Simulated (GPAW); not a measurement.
# Calculated records

```
How BP absorbs and reflects light
1.0
     0.00000    2.26900    2.26900
     2.26900    0.00000    2.26900
     2.26900    2.26900    0.00000
P B
1 1
Direct
  0.75000 0.75000 0.75000
  0.00000 0.00000 0.00000
# method: DFT, PBE, plane-wave PAW (GPAW data sets), scalar-relativistic, RPA, optical limit (and 1 further level or step)
# program: GPAW 26.7.0
# settings of one run: response mesh 15×15×15, line width 0.12 eV, local field cutoff 70 eV, cutoff 550 eV, RPA kernel
# cost: 2 runs, 36 s in all on 1 thread of Arm Neoverse V2, shared host (the runs of this entry)
# notes: Excitons and phonon-assisted transitions are missing; PBE gaps are as a rule too small, which pulls the onset down and ε∞ up. Distinct maxima of Im ε, read by a parabola through the highest points, lie at 5.79 eV (31), 6.43 eV (30) and 8.36 eV (8.7).
# electronic dielectric constant ε∞, mean over x, y and z (by symmetry where fewer were run) (RPA): 8.82
# main peak of Im epsilon, first axis: 5.79 eV
```

[Machine, clock and banner lines and Python warnings are left out of the logs.]

[Logs are printed without paths, hosts, clocks, repeated set-up lines and the standing remarks that a program may print on its own settings, such as how far it seeks lower states.]

[Hosts, paths, dates, database ids (printed as entryN), source tags and the programs' standing remarks are cut or masked in the printed files.]
